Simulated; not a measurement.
# The vacancy V_Cs in CsHgF3 (Pm-3m) at charge 0, part 4 of 4

How does the lattice of CsHgF3 (Pm-3m) respond to V_Cs at charge 0, and which states lie at the filling edge? The model is a cell of 40 host atoms with 1 Cs taken out.

Plane-wave PAW DFT, PBEsol and LDA; relaxation and single points of a defect supercell.

So far. Step 2 (Relaxation, PBEsol): After 60 cycles the residual stands at 0.39, against 0.30 at cycle 31 and a least value of 0.21. The cap of 60 cycles in the input ended the loop. Step 4 (Single point on the relaxed structure): The largest moments in the atoms' spheres: Hg17 0.06, Hg36 0.06, Hg27 0.06, Hg7 0.06, F14 0.04, F34 0.04 μB.

## 6. A twin run

Level of this step: plane-wave DFT, LDA; single point of a neutral defect supercell on the structure relaxed with PBEsol, settings changed.

The same structure is run with another model, to see what that does to the forces and levels; the change is named below.

File q0_M1.try1/input.yaml:

```yaml
crystal:
  lattice:
    - [9.1429157, 0.0, 0.0]
    - [0.0, 9.1429157, 0.0]
    - [0.0, 0.0, 9.1429157]
  atoms:
    - { symbol: Cs, position: [-0.00102562, -0.00064081, -0.00756049] }
    - { symbol: Hg, position: [0.24977745, 0.25227265, 0.25209784] }
[... 6 atom lines left out ...]
    - { symbol: F, position: [0.23509062, 0.23914712, 0.50616977] }
[... 5 atom lines left out ...]
    - { symbol: F, position: [0.23886256, 0.47822508, 0.2410002] }
[... 3 atom lines left out ...]
    - { symbol: F, position: [0.23892574, 0.76300075, 0.506579] }
    - { symbol: F, position: [0.23828258, 0.49899547, 0.75985378] }
[... 2 atom lines left out ...]
    - { symbol: F, position: [0.51991505, 0.23928875, 0.24077287] }
[... 4 atom lines left out ...]
    - { symbol: F, position: [0.49912269, 0.23865162, 0.75977788] }
    - { symbol: F, position: [0.75893498, 0.23541679, 0.50610712] }
[... 3 atom lines left out ...]
    - { symbol: F, position: [0.47773672, 0.75906081, 0.24111324] }
[... 1 atom line left out ...]
    - { symbol: F, position: [0.75918962, 0.52023791, 0.24094304] }
[... 1 atom line left out ...]
    - { symbol: F, position: [0.49909708, 0.75984054, 0.75978073] }
    - { symbol: F, position: [0.76281839, 0.75936471, 0.50616767] }
    - { symbol: F, position: [0.75955315, 0.49925935, 0.75975517] }
  host:
    repeats: [2, 2, 2]
    atoms:
      - { symbol: Cs, position: [0.0, 0.0, 0.0] }
      - { symbol: Hg, position: [0.5, 0.5, 0.5] }
      - { symbol: F, position: [0.0, 0.5, 0.5] }
      - { symbol: F, position: [0.5, 0.5, 0.0] }
      - { symbol: F, position: [0.5, 0.0, 0.5] }
basis:
  ecutwfc: 420
  xc_grid: 2
hamiltonian:
  xc: lda
kpoints:
  mp_grid: { grid: [1, 1, 1] }
magnetization:
  spin_polarized: true
  initial_magnetization: 1
  spin_locking: { lock_magnetization: hard }
scf:
  occupations: { method: fermi_dirac, width: 0.01 }
  max_iter: 60
output:
  forces: true
  eigenvalues: true
  charged_corrections:
    epsilon: 3.33
    static_epsilon: 15.26
    defect_position: [0.5, 0.5, 0.5]
```

Run with:

```
$ dft run input.yaml --threads 4 --pin off --max-ram 6594MiB --backend cpu --events-out ev --progress --plain --runs-dir out
```

Numbers of over 12 decimals in the logs are rounded to 6 here.

The program printed:

```text
[...]
Crystal: 39 atoms, lattice volume = 764.283 Å³
Basis set: ecut = 420 eV, 14939 PW (Γ), exchange–correlation on 128×128×128 points (8 copies of the dense FFT grid, shifted against one another)
Bands: 236, of which v1, the nominal top of the filled ones, is band 196 counted from 1 (195 counted from 0)
Symmetry: 1 space group operations
[...]
k-points: 1
[...]
Starting moments: Σ|m| = 1 μB on 39 of 39 sites
[...]
SCF iter   1: F=—  HF=-165839.301336 eV  |F-HF|=—  |Δ(HF+E_count)|=         —  Δρ=1.00e-1 (↑9.77e-2 ↓1.00e-1)  dr2=2.58e2  dr2_m=5.52e-2  M=1.000 μB ∫|m|=1.070 μB  β_m=0.30  ethr=3.10e-3  ⟨swp⟩=5.0  Hψ=1620  notcnv=0  defer=52
[...]
SCF iter  40: F=-165772.080391 eV  HF=-165772.080391 eV  |F-HF|=4.95e-10  |Δ(HF+E_count)|=   1.60e-9  Δρ=3.07e-7 (↑9.03e-8 ↓3.07e-7)  dr2=1.68e-9  dr2_m=1.37e-10  M=1.000 μB ∫|m|=1.129 μB  ethr=1.00e-12  ⟨swp⟩=2.0  Hψ=674  notcnv=0
SCF 1 converged in 40 iterations: F = -165772.080391 eV  dr2 = 1.68e-9
[...]
SCF converged after 40 iterations
[...]
Magnetization: 1.0000 μB (196.0000 up, 195.0000 down)
Absolute magnetization: 1.1287 μB (∫|ρ↑−ρ↓|, with the PAW one-centre terms)
[...]
Per-site moments (μB) at R_I (Å): [(-0.000416189, 1.308491), (0.023128, 0.854189), (0.00900608, 0.858601), [... 36 left out ...]
Free energy (F): -165772.080391 eV
[...]
Internal energy: -165772.058207 eV  (E = F + TS)
E sigma→0 (E₀):  -165772.069299 eV
Entropy (-TS):   -0.022184 eV (-0.569 meV/atom)
Fermi energy:    4.620885 (↑ 5.078011, ↓ 4.620885) eV
[...]
--- Forces (eV/Å), atoms counted from 1 ---
  atom   1  Cs    -0.00048164    -0.00015442    -0.02137253
  atom   2  Hg    -0.01892749    -0.01952867    -0.01899903
  [... 12 atoms left out ...]
  atom  15  F     -0.01812796    -0.14114499    -0.01747243
  [... 4 atoms left out ...]
  atom  20  F     -0.02152697    -0.00349450     0.02370623
  [... 2 atoms left out ...]
  atom  23  F      0.14145403    -0.01811969    -0.01601715
  [... 4 atoms left out ...]
  atom  28  F      0.00243196    -0.02194308     0.02457340
  atom  29  F      0.02162525    -0.02079500     0.02964637
  [... 3 atoms left out ...]
  atom  33  F     -0.14143998     0.01872815    -0.01807682
  [... 1 atom left out ...]
  atom  35  F      0.01729746     0.14121019    -0.01629169
  [... 1 atom left out ...]
  atom  37  F     -0.00145135     0.02208627     0.02440507
  atom  38  F      0.02060504     0.02067101     0.03031667
  atom  39  F      0.02190628     0.00254105     0.02474873
  max |Σ_I F_I| component: 1.40e-5 eV/Å
--- Band table (eV) ---
[...]
```

Run time: 27 s. Hardware: 4 threads of Arm Neoverse V2, shared host; peak memory 1.2 GiB.

The change under test: hamiltonian.xc = "lda" (was "pbesol"). Keys that steer the run, such as step limits, occupations and the start, can differ too, as the input shows.

With another functional, other potentials or another cell content the total energies don't compare. The largest force component is 0.148 eV/Å.

From the caveats of place-levels on the PBEsol run of this state at a 2×2×2 shifted mesh, each cut to its opening words:

- charge 0 (1 μB): a band-filling correction moves a carrier to the host's band edge, which changes its energy by -0.244 eV
- charge 0 (1 μB): its alignment with the host at atomic sites is doubtful: the mean over the far sites moves by -0.0975 eV from their farther parts to their nearer, more than [...]
- charge 0 (1 μB): the far atoms show a dipole or second moment of the defect's charge, for which the correction takes or leaves out 1.073 eV: further moments aren't read, and [...]

The largest force, 0.15 eV/Å, shows that the atoms would still move at this level, mesh and basis.

## 7. Summary of results

- charge: 0
- total moment: 1.00 μB, locked in the input
- energy gained in the first finished relaxation of this state as set up: 1.07 eV, from the randomly displaced start
- largest displacement from the ideal sites (PBEsol): 0.24 Å
- atoms nearest to the centre (PBEsol): F 3.35, F 3.36, F 3.36, F 3.36, F 3.37, F 3.37, F 3.37, F 3.37, F 3.38, F 3.39, F 3.39, F 3.40 Å
- states at the filling edge (PBEsol, 2×2×2 shifted mesh): filled in part
- largest moment in an atom's sphere (PBEsol, 2×2×2 shifted mesh): 0.06 μB on Hg17; 3 others come within a tenth of that
- states at the filling edge (LDA, zone centre alone): filled in part
- largest moment in an atom's sphere (LDA, zone centre alone): 0.07 μB on Hg27; 3 others come within a tenth of that

**Reading.** At charge 0 the cell relaxes by 1.07 eV from its start (a figure that depends in part on that start) in its first finished relaxation; after the last one (PBEsol) atoms stand up to 0.24 Å from the ideal sites. place-levels (PBEsol) holds charge 0 at 1 μB, and puts (+1/0) at 0.00 eV (with band filling) and (0/−1) at 0.00 eV (with band filling) above the valence top, with a gap of 0.53 eV. The energy fell by 1.069 eV from the randomly displaced start; against the sites as typed, F13 ends farthest off, by 0.24 Å, once the mean shift is taken out. Under PBEsol at a 2×2×2 shifted mesh the largest force component on this structure is 0.11 eV/Å, so it isn't at rest in these settings. Under PBEsol at a 2×2×2 shifted mesh, some levels at the filling edge are filled in part, under a smearing of 0.01 eV. Under PBEsol at a 2×2×2 shifted mesh, the place-levels run that reads this state adds a band-filling term of -0.24 eV, which it does where it finds carriers beyond a band edge of the host. Under PBEsol the spin or a carrier reads as spread out; as far as it is, those hyperfine couplings shrink as the cell grows and aren't those of a centre alone. Under LDA at the zone centre alone, some levels at the filling edge are filled in part, under a smearing of 0.01 eV. Fixed occupations did not converge here, and a width of 0.01 eV did. Limits (PBEsol results): PBEsol makes the gap too small and tends to spread out bound carriers; spin–orbit coupling, which can matter with heavy atoms, is left out; force components of up to 0.11 eV/Å remain in a run at the final settings.

[Logs are printed without paths, hosts, clocks, repeated set-up lines and the standing remarks that a program may print on its own settings, such as how far it seeks lower states.]

[Hosts, paths, dates, database ids (printed as entryN), source tags and the programs' standing remarks are cut or masked in the printed files.]

[A defect's name tells the site on which it was built; relaxed atoms can leave that site.]

[For some hosts the program warned that the k-mesh of the response run may be too coarse for force constants and the static dielectric constant; such warnings are not shown here.]
